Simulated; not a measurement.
# How well the gap of GaCuSe2 (I-42d) can be computed, part 3 of 3

Aim: a best estimate of the quasiparticle gap of GaCuSe2 (I-42d), with each correction and its cost laid out.

Density functionals, hybrids, G0W0, plane waves, PAW. Known limits of the many-body steps: not at the basis limit; mesh may overstate the screening; screening runs away on this mesh; d shell near the gap, gap tends to lie low; no spin-orbit coupling; coarse k mesh.

So far. Step 12 (G0W0, 4×4×4 mesh, 954 empty bands, screening to 180 eV …): Against the run with 4×4×4 mesh, 443 empty bands, screening to 108 eV, PAW set soft_1 files, the gap moves by −0.11 eV. Step 13 (G0W0@HSE06, 4×4×4 mesh, 443 empty bands, screening to …): Against the run with 4×4×4 mesh, 443 empty bands, screening to 108 eV, PAW set soft_1 files on PBE, the gap moves by +0.66 eV, while the start moved by +1.20 eV.

In doubt: one-shot GW on d or f shells is unsure (steps 10, 11, 12, 13, 14, 15, 16), so the values of those runs are not to be relied on; masses and optical values from hybrid runs of this build are listed as unsure (step 13), which bears on the screening that GW takes from such a start.

**14. G0W0@PBE, 4×4×4 mesh, 443 empty bands, screening to 108 eV, plasmon pole, PAW set soft_1 files**

A plasmon pole stands in for the full frequency dependence of the screening; this run shows what that costs in accuracy.

This step: G0W0 on PBE, plane waves, PAW; PAW set soft_1.

File input.yaml:

```yaml
crystal:
  lattice:
    - [-2.80955, 2.80955, 5.513]
    - [2.80955, -2.80955, 5.513]
    - [2.80955, 2.80955, -5.513]
  atoms:
    - { symbol: Ga, position: [0.5, 0.5, 0.0] }
    - { symbol: Ga, position: [0.25, 0.75, 0.5] }
    - { symbol: Cu, position: [0.0, 0.0, 0.0] }
    - { symbol: Cu, position: [0.75, 0.25, 0.5] }
    - { symbol: Se, position: [0.375, 0.37562, 0.50062] }
    - { symbol: Se, position: [0.62438, 0.125, 0.99938] }
    - { symbol: Se, position: [0.875, 0.87438, 0.49938] }
    - { symbol: Se, position: [0.12562, 0.625, 0.00062] }
kpoints:
  mp_grid: { grid: [4, 4, 4] }
hamiltonian:
  xc: pbe
  pseudopotentials: { kind: paw, paw: { folder: soft_1 } }
scf:
  occupations: { method: fixed }
gw:
  n_empty_bands: 443
  ecut_chi: 108
  qp_bands: [v2, c2]
  qp_kpoints: band_edges
  screening: { model: godby_needs }
```

The run is started by

```console
> dft run input.yaml --threads 24 --pin off --max-ram 110592MiB --backend cuda --events-out ev --progress --plain --runs-dir out --devices 1 --max-vram 157GiB
```

Numbers of over 12 decimals in the logs are rounded to 6 here.

The log of the run:

```text
GPUs: using 1 of 1 available (devices: 1).
[...]
Crystal: 8 atoms, lattice volume = 174.069 Å³
Basis set: ecut = 420 eV, 3451 PW (Γ)
Bands: 77, of which v1, the nominal top of the filled ones, is band 64 counted from 1 (63 counted from 0)
Symmetry: 8 space group operations
[...]
k-points: 13 of 64 (time reversal used)
[...]
1    65     10.2364   -12.5252    -3.4178   -16.2324  0.7941    10.5261    10.5257  root
     1    66     10.7663   -11.7510    -3.4900   -15.4295  0.7959    10.9550    10.9548  root
[...]
12    63      7.6311   -35.1890     6.2032   -28.6278  0.7357     7.2719     7.2731  root
    12    64      7.6311   -35.1890     6.2032   -28.6278  0.7357     7.2719     7.2731  root
    12    65     10.4165   -13.6609    -3.0681   -16.9469  0.7913    10.6347    10.6343  root
    12    66     10.4165   -13.6609    -3.0681   -16.9469  0.7913    10.6347    10.6343  root
[key lines of the parts left out:]
SCF converged after 11 iterations
```

Wall time 11 s (1 × NVIDIA GB200 with 24 threads of Arm Neoverse V2, shared host); peak memory 3.2 GiB.

This step gave:

```yaml
bands_summed: 507
plasmon_pole_fit_frequency: 31.84 eV
rpa_eps_infinity_on_this_mesh_eigenvalues: 45.69, 45.69, 136.1
plane_waves_in_the_screening_matrix: 445
g0w0_gap_on_the_mesh: 0.7907 eV
k_of_the_valence_top: 0, 0, 0
k_of_the_conduction_bottom: 0, 0, 0
starting_gap_on_the_mesh: 0.2316 eV
least_direct_g0w0_gap_on_the_computed_points: 0.7907 eV
```

Against the run with 4×4×4 mesh, 443 empty bands, screening to 108 eV, PAW set soft_1 files, the gap moves by +0.019 eV.

**15. G0W0@PBE, 4×4×4 mesh, 443 empty bands, screening to 108 eV, hard PAW files**

Other atomic data (hard PAW) test the pseudisation: the cutoff goes from 420 to 1020 eV and the valence electrons from 128 to 144, which opens shells that were frozen.

This step: G0W0 on PBE, plane waves, PAW.

Changes to input.yaml since step 14:

```diff
@@ -18,3 +18,3 @@
   xc: pbe
-  pseudopotentials: { kind: paw, paw: { folder: soft_1 } }
+  pseudopotentials: { kind: paw, source: dft }
 scf:
@@ -26,2 +26,2 @@
   qp_kpoints: band_edges
-  screening: { model: godby_needs }
+  screening: { model: contour_deformation }
```

The log of the run:

```text
GPUs: using 1 of 1 available (devices: 1).
[...]
Crystal: 8 atoms, lattice volume = 174.069 Å³
Basis set: ecut = 1020 eV, 12873 PW (Γ)
Bands: 87, of which v1, the nominal top of the filled ones, is band 72 counted from 1 (71 counted from 0)
Symmetry: 8 space group operations
[...]
k-points: 13 of 64 (time reversal used)
[...]
1    73     11.3903   -12.5163    -3.4727   -16.2243  0.7116    11.6351    11.6255  root
     1    74     11.9183   -11.7450    -3.5099   -15.4240  0.7130    12.0913    12.0874  root
[...]
12    71      8.7827   -35.1778     6.2386   -28.6145  0.6345     8.4395     8.4579  root
    12    72      8.7827   -35.1778     6.2386   -28.6145  0.6345     8.4395     8.4579  root
    12    73     11.5682   -13.6533    -3.1036   -16.9411  0.7099    11.7569    11.7523  root
    12    74     11.5682   -13.6533    -3.1036   -16.9411  0.7099    11.7569    11.7523  root
[key lines of the parts left out:]
SCF converged after 10 iterations
```

Elapsed: 35 s, on 1 × NVIDIA GB200 with 24 threads; peak memory 4.3 GiB.

Numbers from this step:

```
bands summed                                 : 515
RPA ε∞ on this mesh (eigenvalues)            : 44.80, 44.80, 131.4
plane waves in the screening matrix          : 445
G0W0 gap on the mesh                         : 0.7797 eV
k of the valence top                         : 0, 0, 0
k of the conduction bottom                   : 0, 0, 0
starting gap on the mesh                     : 0.2346 eV
least direct G0W0 gap on the computed points : 0.7797 eV
```

Against the run with 4×4×4 mesh, 443 empty bands, screening to 108 eV, PAW set soft_1 files, the gap moves by +0.008 eV.

**16. G0W0@LDA, 4×4×4 mesh, 443 empty bands, screening to 108 eV, PAW set soft_1 files**

This step: G0W0 on LDA, plane waves, PAW; PAW set soft_1.

Changes to input.yaml since step 15:

```diff
@@ -17,4 +17,4 @@
 hamiltonian:
-  xc: pbe
-  pseudopotentials: { kind: paw, source: dft }
+  xc: lda
+  pseudopotentials: { kind: paw, paw: { folder: soft_1 }, xc_functional: pbe }
 scf:
```

The log of the run:

```text
GPUs: using 1 of 1 available (devices: 1).
[...]
Crystal: 8 atoms, lattice volume = 174.069 Å³
Basis set: ecut = 420 eV, 3451 PW (Γ)
Bands: 77, of which v1, the nominal top of the filled ones, is band 64 counted from 1 (63 counted from 0)
Symmetry: 8 space group operations
[...]
k-points: 13 of 64 (time reversal used)
[...]
1    65      9.7874   -12.6716    -3.5434   -16.7076  0.7274    10.3098    10.2800  root
     1    66     10.3182   -11.7395    -3.6311   -15.7998  0.7294    10.7692    10.7473  root
[...]
12    63      7.2266   -34.4176     5.9263   -28.3480  0.6505     7.0814     7.0833  root
    12    64      7.2266   -34.4176     5.9263   -28.3480  0.6505     7.0814     7.0833  root
    12    65      9.9779   -13.6709    -3.2166   -17.3179  0.7258    10.4297    10.4083  root
    12    66      9.9779   -13.6709    -3.2166   -17.3179  0.7258    10.4297    10.4083  root
[key lines of the parts left out:]
SCF converged after 11 iterations
```

It took 15 s on 1 × NVIDIA GB200 with 24 threads; peak memory 2.4 GiB; 43 s of CPU time.

This step gave:

- bands summed: 507
- RPA ε∞ on this mesh (eigenvalues): 211.3, 211.3, 3589
- plane waves in the screening matrix: 445
- G0W0 gap on the mesh: 0.7529 eV
- k of the valence top: 0, 0, 0
- k of the conduction bottom: 0, 0, 0
- starting gap on the mesh: 0.07640 eV
- least direct G0W0 gap on the computed points: 0.7529 eV

Against the run with 4×4×4 mesh, 443 empty bands, screening to 108 eV, PAW set soft_1 files on HSE06, the gap moves by −0.68 eV, while the start moved by −1.35 eV.

**17. The ladder**

Times are wall times on 1 × NVIDIA GB200 with 24 threads of Arm Neoverse V2, shared host, good to a factor of about two. G0W0 rows are gaps on the mesh, lowered by the amount that the mesh misses the start's edges, a rough step that assumes the same correction there.

```tsv
level	gap (eV)	least direct gap (eV)	time
PBE	0.23	0.23	2.2 s
LDA	0.08	0.08	2.2 s
PBE+SOC	0.20	0.20	2.9 s
r2SCAN	0.63	0.63	2.6 s
HSE06	1.43	1.43	9.7 s
PBE0	2.05	2.05	10 s
DDH-PBE0	0.83	0.83	31 s
G0W0@PBE (156 empty bands)	1.07	-	5.7 s
G0W0@PBE (443 empty bands)	0.77	-	15 s
G0W0@PBE (954 empty bands)	0.66	-	59 s
G0W0@HSE06 (443 empty bands)	1.43	-	39 s
G0W0@PBE (443 empty bands, plasmon pole)	0.79	-	11 s
G0W0@PBE (443 empty bands, hard PAW)	0.78	-	35 s
G0W0@LDA (443 empty bands)	0.75	-	15 s
```

**18. Adding up the best estimate**

```tsv
term	eV	running total (eV)
G0W0 on the mesh, top rung	0.663	0.663
to the limit, by a line in one over the bands through the two top rungs	−0.109	0.554
spin-orbit change, from PBE	−0.032	0.522
```

Changes that are not added in, each against a run with equal bands and cutoff:

```tsv
change	eV
start HSE06	+0.66
plasmon pole in place of full frequency	+0.02
hard PAW files	+0.01
start LDA	−0.02
```

**19. What came out**

```json
{
  "PBE gap": "0.23 eV, direct",
  "HSE06": "1.43 eV",
  "PBE0": "2.05 eV",
  "DDH-PBE0": "0.83 eV",
  "G0W0, top rung on the mesh": "0.66 eV",
  "best estimate, G0W0@PBE with spin-orbit change": "0.52 eV",
  "GW settings of the top rung": "4×4×4 mesh, 954 empty bands, screening to 180 eV, PAW set soft_1 files",
  "known limits": "one-shot GW, static lattice; one k mesh, untested; mesh may overstate the screening; d shell near the gap, gap tends to lie low; coarse k mesh"
}
```

What this shows: The best estimate for G0W0@PBE is 0.52 eV, direct on the mesh, against 0.20 eV at the start (both with spin-orbit coupling). The pair of rungs below gives a limit −0.01 eV away. Of the changes left open the largest, +0.66 eV, comes from starting at HSE06. Among the functionals r2SCAN comes nearest: +0.08 eV from the estimate without its spin-orbit term (0.55 eV). That ranking leans on the start chosen for G0W0. The RPA ε∞ on the GW mesh averages 75.8 against 11.2 from perturbation theory, which takes a denser mesh of its own: the GW mesh overstates the screening, which tends to leave the correction low. All runs took 4.5 min, 67 % of it in G0W0. Against experiment, by the best estimate: the gap of 0.52 eV lies −1.20 eV from the measured 1.72 eV (transport, 2018); the gap of 0.52 eV lies −1.18 eV from the measured 1.7 eV (transport, 2018). The calculation has static nuclei and no excitons; a measured gap holds zero-point and thermal motion, which mostly lowers it. Since the estimate itself misses experiment by 1.19 eV, nearness to it is no verdict on a functional. The 4×4×4 mesh is coarse for this cell (its supercell is 27 Å along the shortest edge). The RPA ε∞ on it, from the PBE start, is 45.69 and 136.08; such meshes misread the long-range screening, most where the gap is narrow. The RPA ε∞ on this mesh reaches over 25; with a narrow direct gap a coarse mesh can overstate it, and the correction is then too small. A d shell, filled or nearly so, lies near the gap. One-shot GW converges very slowly in bands there, not always from below, and on a semilocal start the gap tends to come out low; starts rich in exact exchange can overshoot instead.

[Paths, hosts, dates, memory and timing lines, banners, echoed tables and standing remarks are left out of the program output.]

[Logs are printed without paths, hosts, clocks, repeated set-up lines and the standing remarks that a program may print on its own settings, such as how far it seeks lower states.]

[Runs of the session that timed out or met a known fault of the program may be left out.]

[Cells called generated may have been cut or substituted from an entry of the Crystallography Open Database or the Materials Project.]

[Hosts, paths, dates, database ids (printed as entryN), source tags and the programs' standing remarks are cut or masked in the printed files.]
